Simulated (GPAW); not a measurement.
# Cost against accuracy in the optics of VO2

Settings are changed, step by step, from a base run on VO2. The cell comes from an older database entry, whose edges can differ from later determinations, mostly by under a per cent.

Main program and level: GPAW 26.7.0; DFT, LDA, plane-wave PAW (GPAW data sets), scalar-relativistic, RPA, optical limit.

The database entry behind the starting cell differs from later determinations by our own check (a about 0.6 % short), so it need not match the best structure at ambient conditions.

### Step 1. The starting structure

The structure is tetragonal, space group P4_2/mnm (No. 136). The conventional cell has a = 4.530 Å, b = 4.530 Å, c = 2.869 Å, α = 90.00°, β = 90.00°, γ = 90.00°. Nearest to V lie 6 O at 1.90 to 1.95 Å. Nearest to O lie 3 V at 1.90 to 1.95 Å. Farther neighbours and most contacts between anions are not listed.

Structure file:

```cif
data_structure
_symmetry_space_group_name_H-M 'P4_2/mnm'
_symmetry_Int_Tables_number 136
_cell_length_a 4.5300
_cell_length_b 4.5300
_cell_length_c 2.8690
_cell_angle_alpha 90.000
_cell_angle_beta 90.000
_cell_angle_gamma 90.000
_cell_volume 58.87
loop_
_atom_site_label
_atom_site_type_symbol
_atom_site_symmetry_multiplicity
_atom_site_Wyckoff_symbol
_atom_site_fract_x
_atom_site_fract_y
_atom_site_fract_z
_atom_site_occupancy
V1 V 2 a 0.50000 0.50000 0.50000 1
O1 O 4 f 0.80500 0.19500 0.50000 1
```

### Step 2. Ground state

The self-consistent density comes first; it also tells whether there is a gap, which decides the occupations and the need for a Drude term.

This step: DFT, LDA, plane-wave PAW (GPAW data sets), scalar-relativistic, ground state (GPAW 26.7.0).

gs.py reads:

```python
from ase import Atoms
from ase.dft.bandgap import bandgap
from gpaw import GPAW, PW, FermiDirac

atoms = Atoms(['V', 'V', 'O', 'O', 'O', 'O'],
              cell=[[4.530000000000, 0.000000000000, 0.000000000000],
                    [0.000000000000, 4.530000000000, 0.000000000000],
                    [0.000000000000, 0.000000000000, 2.869000000000]],
              scaled_positions=[[0.500000000000, 0.500000000000, 0.500000000000],
                                [0.000000000000, 0.000000000000, 0.000000000000],
                                [0.805000000000, 0.195000000000, 0.500000000000],
                                [0.695000000000, 0.695000000000, 0.000000000000],
                                [0.195000000000, 0.805000000000, 0.500000000000],
                                [0.305000000000, 0.305000000000, 0.000000000000]],
              pbc=[True, True, True])
atoms.set_initial_magnetic_moments([2.0, 2.0, 0.0, 0.0, 0.0, 0.0])
atoms.calc = GPAW(mode=PW(500), xc='LDA', kpts={'size': (5, 5, 8), 'gamma': True},
                  occupations=FermiDirac(0.05), maxiter=150, txt='gs.txt')
print('energy (eV)', atoms.get_potential_energy())
print('Fermi level (eV)', atoms.calc.get_fermi_level())
print('valence electrons', atoms.calc.get_number_of_electrons())
print('gap (eV)', bandgap(atoms.calc, output=None)[0])
print('direct gap (eV)', bandgap(atoms.calc, direct=True, output=None)[0])
print('moments', atoms.get_magnetic_moments().round(3).tolist())
atoms.calc.write('gs.gpw')
```

The run is started by

```console
$ OMP_NUM_THREADS=1 python gs.py
```

Numbers of over 12 decimals in the logs are rounded to 6 here.

What it wrote:

```text
__  _  _
 | _ |_)|_||  |
 |__||  | ||/\| - 26.7.0

Versions:
  Python: 3.12.14
  ASE:    3.29.0
  Numpy:  2.5.5
  Scipy:  1.18.1
  Libxc:  7.0.0

Input parameters:
  mode=PW(ecut=500.0),
  kpts=MonkhorstPack(size=(5, 5, 8), gamma=True),
  maxiter=150,
  occupations=Occupations(name='fermi-dirac', width=0.05, fixmagmom=False),
  xc=XC(name='LDA')

Diagonalizing LCAO Hamiltonian
Converting LCAO to pw mode
[...]
|         34 |        13.250 |     0.000 |        13.376 |     0.000 |
|        ... |               |           |               |           |
|         36 |        16.916 |     0.000 |        17.118 |     0.000 |

No gap
No difference between direct/indirect transitions

--- standard output ---
energy (eV) -55.670376
Fermi level (eV) 6.752415
valence electrons 50.0
gap (eV) 0.0
direct gap (eV) 0.0
moments [0.959, 0.959, -0.025, -0.025, -0.025, -0.025]
[key lines of the parts left out:]
Converged in 13 steps
Free energy:     -55.686621
dipole moment: (-11.260147, -11.260147, -23.238091)  # |e|*Ang
```

Elapsed: 95 s, on 1 thread of Arm Neoverse V2, shared host; peak memory 0.24 GiB.

Numbers from this step:

```
energy       : -55.6704 eV
Fermi energy : 6.752 eV
electrons    : 50
site moments : 0.959, 0.959, -0.025, -0.025, -0.025, -0.025 μB
```

There are states at the Fermi level within the smearing, so the occupations stay smeared and the carriers get a Drude term.

### Step 3. Bands for the response

At the fixed density, many empty bands are solved on the mesh of the response, since the spectrum sums over them.

This step: DFT, LDA, plane-wave PAW (GPAW data sets), scalar-relativistic, bands at fixed density (GPAW 26.7.0).

nscf.py reads:

```python
from ase.dft.bandgap import bandgap
from gpaw import GPAW, FermiDirac

calc = GPAW('gs.gpw').fixed_density(kpts={'size': (8, 8, 14), 'gamma': True}, nbands=53, convergence={'bands': 47},
                                    occupations=FermiDirac(0.05), txt='nscf.txt')
print('gap (eV)', bandgap(calc, output=None)[0])
print('direct gap (eV)', bandgap(calc, direct=True, output=None)[0])
print('top band over the Fermi level (eV)', min(calc.get_eigenvalues(kpt=k)[46] for k in range(len(calc.get_ibz_k_points()))) - calc.get_fermi_level())
calc.write('full.gpw', mode='all')
```

The run is started by

```console
$ OMP_NUM_THREADS=1 python nscf.py
```

What it wrote:

```text
Diagonalizing LCAO Hamiltonian
Converting LCAO to pw mode
convergence criteria:
- Maximum integral of absolute [eigenst]ate change: 4e-08 eV^2 / valence electron
maximum number of iterations: 150

SCF iterations
|iter     |      energy | eigst |  dens |  magmom |
|iter:   1||             | +2.25 |       |  +1.9547|
|iter:   2||             | +1.20 |       |  +1.9547|
|iter:   3||             | +0.12 |       |  +1.9547|
[...]
|iter:   9||             | -6.09 |       |  +1.9547|
|iter:  10||             | -6.90 |       |  +1.9547|
|iter:  11||             | -7.55c|       |  +1.9547|
SCF steps: 11
  __  _  _
 | _ |_)|_||  |
 |__||  | ||/\| - 26.7.0

Versions:
  Python: 3.12.14
  ASE:    3.29.0
  Numpy:  2.5.5
  Scipy:  1.18.1
  Libxc:  7.0.0

Input parameters:
  mode=PW(ecut=500.0),
  convergence={'bands': 47},
  gpts=array([24, 24, 15]),
  kpts=MonkhorstPack(size=(8, 8, 14), gamma=True),
  maxiter=150,
  nbands=53,
  occupations=Occupations(name='fermi-dirac', width=0.05, fixmagmom=False),
  parallel={},
  xc=XC(name='LDA')

--- standard output ---
gap (eV) 0.0
direct gap (eV) 0.0
top band over the Fermi level (eV) 19.301462
```

Run time: 6.2 min. Hardware: 1 thread; peak memory 0.68 GiB.

### Step 4. Dielectric function, RPA

Local fields let the induced charge screen the field inside the cell, which as a rule lowers ε, most along directions where the density is uneven.

This step: DFT, LDA, plane-wave PAW (GPAW data sets), scalar-relativistic, RPA, optical limit (GPAW 26.7.0).

df.py reads:

```python
from gpaw.response.df import DielectricFunction

df = DielectricFunction('full.gpw', frequencies={'type': 'nonlinear', 'domega0': 0.03, 'omega2': 8},
                        ecut=30,
                        eta=0.1,
                        nbands=47,
                        rate=0.2,
                        txt='df.txt')
for direction in ['x', 'z']:
    df.get_dielectric_function(xc='RPA', direction=direction, filename=f'df_{direction}.csv')
```

The run is started by

```console
$ OMP_NUM_THREADS=1 python df.py
```

What it wrote:

```text
Using integrator: PointIntegrator
NonLinearFrequencyDescriptor(from 0.000 to 89.005 eV, 530 points)
Nonperiodic BCs:  [False False False]
Using integrator: PointIntegrator
NonLinearFrequencyDescriptor(from 0.000 to 89.005 eV, 530 points)
Nonperiodic BCs:  [False False False]
Using integrator: PointIntegrator

Calculating chi0 body with:
    Ground state adapter containing:
    Number of spins: 2
    Number of kpoints: 896
    Number of irreducible kpoints: 168
    Number of completely occupied states: 24
    Number of partially occupied states: 30

[...]
Integral kind: spectral function wings

Calculating drude chi0 with:
    Number of frequency points:530
    Plasma frequency decay rate: 0.2 eV

    Ground state adapter containing:
    Number of spins: 2
    Number of kpoints: 896
    Number of irreducible kpoints: 168
    Number of completely occupied states: 24
    Number of partially occupied states: 30

Symmetries of q_c:
    Direct symmetries (Uq -> q): 8
    Indirect symmetries (TUq -> q): 0
In total 8 allowed symmetries.

168 groups of equivalent kpoints. 81.25% reduction.

Integral kind: intraband
Plasma frequency:
[[2.85-0.j 0.01-0.j 0.  +0.j]
 [0.01-0.j 2.85-0.j 0.  +0.j]
 [0.  +0.j 0.  +0.j 2.44+0.j]]
```

Run time: 78 s. Hardware: 1 thread; peak memory 0.3 GiB.

Read-outs, printed or worked out from the files:

```
centre of weight of the strongest loss peak in the window : 10.50 eV
```

Sum at mesh points, not converged in k. Im ε against photon energy; read off at these points:

```csv
photon energy (eV),E ∥ x,E ∥ z
1.0,10.7,14.1
2.0,1.50,1.59
3.0,6.12,7.42
3.6,6.99,8.60
4.0,6.17,6.27
5.0,3.65,4.99
6.0,3.40,5.25
6.9,5.68,8.70
7.0,5.45,8.49
7.3,5.27,9.32
8.0,3.91,6.43
9.0,1.61,2.98
10.0,1.41,1.20
11.0,1.30,0.772
12.0,1.25,0.454
13.0,1.30,0.875
13.5,1.88,1.03
14.0,1.48,0.794
15.0,1.30,1.24
16.0,1.31,1.70
17.0,1.18,1.57
18.0,1.25,1.83
19.0,1.96,1.95
```

### Step 5. Broadening, 0.02 eV

Only the lines' width or shape changes, not the transitions.

df.py reads:

```python
from gpaw.response.df import DielectricFunction

df = DielectricFunction('full.gpw', frequencies={'type': 'nonlinear', 'domega0': 0.03, 'omega2': 8},
                        ecut=30,
                        eta=0.02,
                        nbands=47,
                        rate=0.2,
                        txt='df.txt')
for direction in ['x']:
    df.get_dielectric_function(xc='RPA', direction=direction, filename=f'df_{direction}.csv')
```

The run is started by

```console
$ OMP_NUM_THREADS=1 python df.py
```

What it wrote:

```text
Using integrator: PointIntegrator
NonLinearFrequencyDescriptor(from 0.000 to 89.005 eV, 530 points)
Nonperiodic BCs:  [False False False]
Using integrator: PointIntegrator
NonLinearFrequencyDescriptor(from 0.000 to 89.005 eV, 530 points)
Nonperiodic BCs:  [False False False]
Using integrator: PointIntegrator

Calculating chi0 body with:
    Ground state adapter containing:
    Number of spins: 2
    Number of kpoints: 896
    Number of irreducible kpoints: 168
    Number of completely occupied states: 24
    Number of partially occupied states: 30

[...]
Integral kind: spectral function wings

Calculating drude chi0 with:
    Number of frequency points:530
    Plasma frequency decay rate: 0.2 eV

    Ground state adapter containing:
    Number of spins: 2
    Number of kpoints: 896
    Number of irreducible kpoints: 168
    Number of completely occupied states: 24
    Number of partially occupied states: 30

Symmetries of q_c:
    Direct symmetries (Uq -> q): 8
    Indirect symmetries (TUq -> q): 0
In total 8 allowed symmetries.

168 groups of equivalent kpoints. 81.25% reduction.

Integral kind: intraband
Plasma frequency:
[[2.85-0.j 0.01-0.j 0.  +0.j]
 [0.01-0.j 2.85-0.j 0.  +0.j]
 [0.  +0.j 0.  +0.j 2.44+0.j]]
```

Elapsed: 77 s, on 1 thread; peak memory 0.3 GiB.

Numbers from this step:

| Property | Result |
| --- | --- |
| centre of weight of the strongest loss peak in the window | 10.35 eV |

The Im ε has structure finer than the step of the table below, so its rows give means over 1 eV, whole bins alone (the curve runs from 0.619 to 19.2 eV). Peaks (eV: height): base run 3.6: 7.07, 6.9: 5.71, 13.5: 1.90; broadening, 0.02 eV 1.0: 14.7, 2.8: 8.25, 3.6: 8.09, 6.8: 6.80.

The runs together. The Im ε by photon energy; means over each step:

```csv
photon energy (eV),base run,"broadening, 0.02 eV"
2,2.06,1.59
3,5.79,6.09
4,6.22,6.51
5,3.81,3.73
6,3.59,3.55
7,5.19,5.38
8,3.99,4.13
9,1.75,1.65
10,1.38,1.34
11,1.18,1.16
12,1.21,1.20
13,1.36,1.34
14,1.42,1.44
15,1.20,1.18
16,1.23,1.21
17,1.22,1.22
18,1.33,1.31
```

The centre of weight of the strongest loss peak goes from 10.5 to 10.3 eV, at about the same cost with the bands' step included (this step alone took 77 s, against 78 s). The two runs hold different numbers of directions, so their times don't compare closely.

### Step 6. Carrier damping, 0.01 eV

The Drude term's damping is changed.

Edit df.py of step 5 so:

```diff
@@ -4,5 +4,5 @@
                         ecut=30,
-                        eta=0.02,
+                        eta=0.1,
                         nbands=47,
-                        rate=0.2,
+                        rate=0.01,
                         txt='df.txt')
```

The run is started by

```console
$ OMP_NUM_THREADS=1 python df.py
```

What it wrote:

```text
Using integrator: PointIntegrator
NonLinearFrequencyDescriptor(from 0.000 to 89.005 eV, 530 points)
Nonperiodic BCs:  [False False False]
Using integrator: PointIntegrator
NonLinearFrequencyDescriptor(from 0.000 to 89.005 eV, 530 points)
Nonperiodic BCs:  [False False False]
Using integrator: PointIntegrator

Calculating chi0 body with:
    Ground state adapter containing:
    Number of spins: 2
    Number of kpoints: 896
    Number of irreducible kpoints: 168
    Number of completely occupied states: 24
    Number of partially occupied states: 30

[...]
Integral kind: spectral function wings

Calculating drude chi0 with:
    Number of frequency points:530
    Plasma frequency decay rate: 0.01 eV

    Ground state adapter containing:
    Number of spins: 2
    Number of kpoints: 896
    Number of irreducible kpoints: 168
    Number of completely occupied states: 24
    Number of partially occupied states: 30

Symmetries of q_c:
    Direct symmetries (Uq -> q): 8
    Indirect symmetries (TUq -> q): 0
In total 8 allowed symmetries.

168 groups of equivalent kpoints. 81.25% reduction.

Integral kind: intraband
Plasma frequency:
[[2.85-0.j 0.01-0.j 0.  +0.j]
 [0.01-0.j 2.85-0.j 0.  +0.j]
 [0.  +0.j 0.  +0.j 2.44+0.j]]
```

Run time: 79 s. Hardware: 1 thread; peak memory 0.3 GiB.

This step gave:

| Item | Value |
| --- | --- |
| centre of weight of the strongest loss peak in the window | 10.50 eV |

The runs together. Im ε against photon energy; read off at these points:

```csv
photon energy (eV),base run,"carrier damping, 0.01 eV"
1.00,10.7,7.86
1.50,3.21,2.32
2.00,1.50,1.12
2.50,3.32,3.12
3.00,6.12,6.00
3.50,7.00,6.93
4.00,6.17,6.12
4.50,5.45,5.41
5.00,3.65,3.62
5.50,3.30,3.29
6.00,3.40,3.39
6.50,4.19,4.18
6.87,5.70,5.70
7.00,5.45,5.44
7.50,5.44,5.43
8.00,3.91,3.90
8.50,2.28,2.28
9.00,1.61,1.61
9.50,1.64,1.63
10.00,1.41,1.41
10.50,1.12,1.12
11.00,1.30,1.30
11.50,1.17,1.16
12.00,1.25,1.24
12.50,1.12,1.12
13.00,1.30,1.30
13.50,1.88,1.88
14.00,1.48,1.48
14.50,1.01,1.00
15.00,1.30,1.30
15.50,1.27,1.27
16.00,1.31,1.30
16.50,1.14,1.14
17.00,1.18,1.18
17.50,1.19,1.19
18.00,1.25,1.25
18.50,1.58,1.58
19.00,1.96,1.96
```

The centre of weight of the strongest loss peak stays at 10.5 eV, at about the same cost with the bands' step included (this step alone took 79 s, against 78 s). The two runs hold different numbers of directions, so their times don't compare closely.

### Step 7. Fewer bands

Against step 4, at the same geometry, the band count changes.

How many empty bands does the window need?

Edit df.py of step 6 so:

```diff
@@ -5,4 +5,4 @@
                         eta=0.1,
-                        nbands=47,
-                        rate=0.01,
+                        nbands=32,
+                        rate=0.2,
                         txt='df.txt')
```

The run is started by

```console
$ OMP_NUM_THREADS=1 python df.py
```

What it wrote:

```text
Using integrator: PointIntegrator
NonLinearFrequencyDescriptor(from 0.000 to 70.275 eV, 506 points)
Nonperiodic BCs:  [False False False]
Using integrator: PointIntegrator
NonLinearFrequencyDescriptor(from 0.000 to 70.275 eV, 506 points)
Nonperiodic BCs:  [False False False]
Using integrator: PointIntegrator

Calculating chi0 body with:
    Ground state adapter containing:
    Number of spins: 2
    Number of kpoints: 896
    Number of irreducible kpoints: 168
    Number of completely occupied states: 24
    Number of partially occupied states: 30

[...]
Integral kind: spectral function wings

Calculating drude chi0 with:
    Number of frequency points:506
    Plasma frequency decay rate: 0.2 eV

    Ground state adapter containing:
    Number of spins: 2
    Number of kpoints: 896
    Number of irreducible kpoints: 168
    Number of completely occupied states: 24
    Number of partially occupied states: 30

Symmetries of q_c:
    Direct symmetries (Uq -> q): 8
    Indirect symmetries (TUq -> q): 0
In total 8 allowed symmetries.

168 groups of equivalent kpoints. 81.25% reduction.

Integral kind: intraband
Plasma frequency:
[[2.85-0.j 0.01-0.j 0.  +0.j]
 [0.01-0.j 2.85-0.j 0.  +0.j]
 [0.  +0.j 0.  +0.j 2.44+0.j]]
```

Wall time 41 s (1 thread); peak memory 0.29 GiB.

The runs together. Im ε against photon energy; read off at these points:

```csv
photon energy (eV),base run,fewer bands
1.0,10.7,10.7
2.0,1.50,1.48
3.0,6.12,6.04
3.6,6.99,6.82
4.0,6.17,5.44
5.0,3.65,3.52
6.0,3.40,3.27
6.9,5.68,5.20
7.0,5.45,4.93
8.0,3.91,2.82
9.0,1.61,-
10.0,1.41,-
11.0,1.30,-
12.0,1.25,-
13.0,1.30,-
13.5,1.88,-
14.0,1.48,-
15.0,1.30,-
16.0,1.31,-
17.0,1.18,-
18.0,1.25,-
19.0,1.96,-
```

The most distinct maxima of the Im ε (base run) lie at 3.55, 6.87 and 13.51 eV, the highest at 3.55 eV. 

(Continued in part 2 of 2.)

[Machine, clock and banner lines and Python warnings are left out of the logs.]

[Logs are printed without paths, hosts, clocks, repeated set-up lines and the standing remarks that a program may print on its own settings, such as how far it seeks lower states.]

[Hosts, paths, dates, database ids (printed as entryN), source tags and the programs' standing remarks are cut or masked in the printed files.]
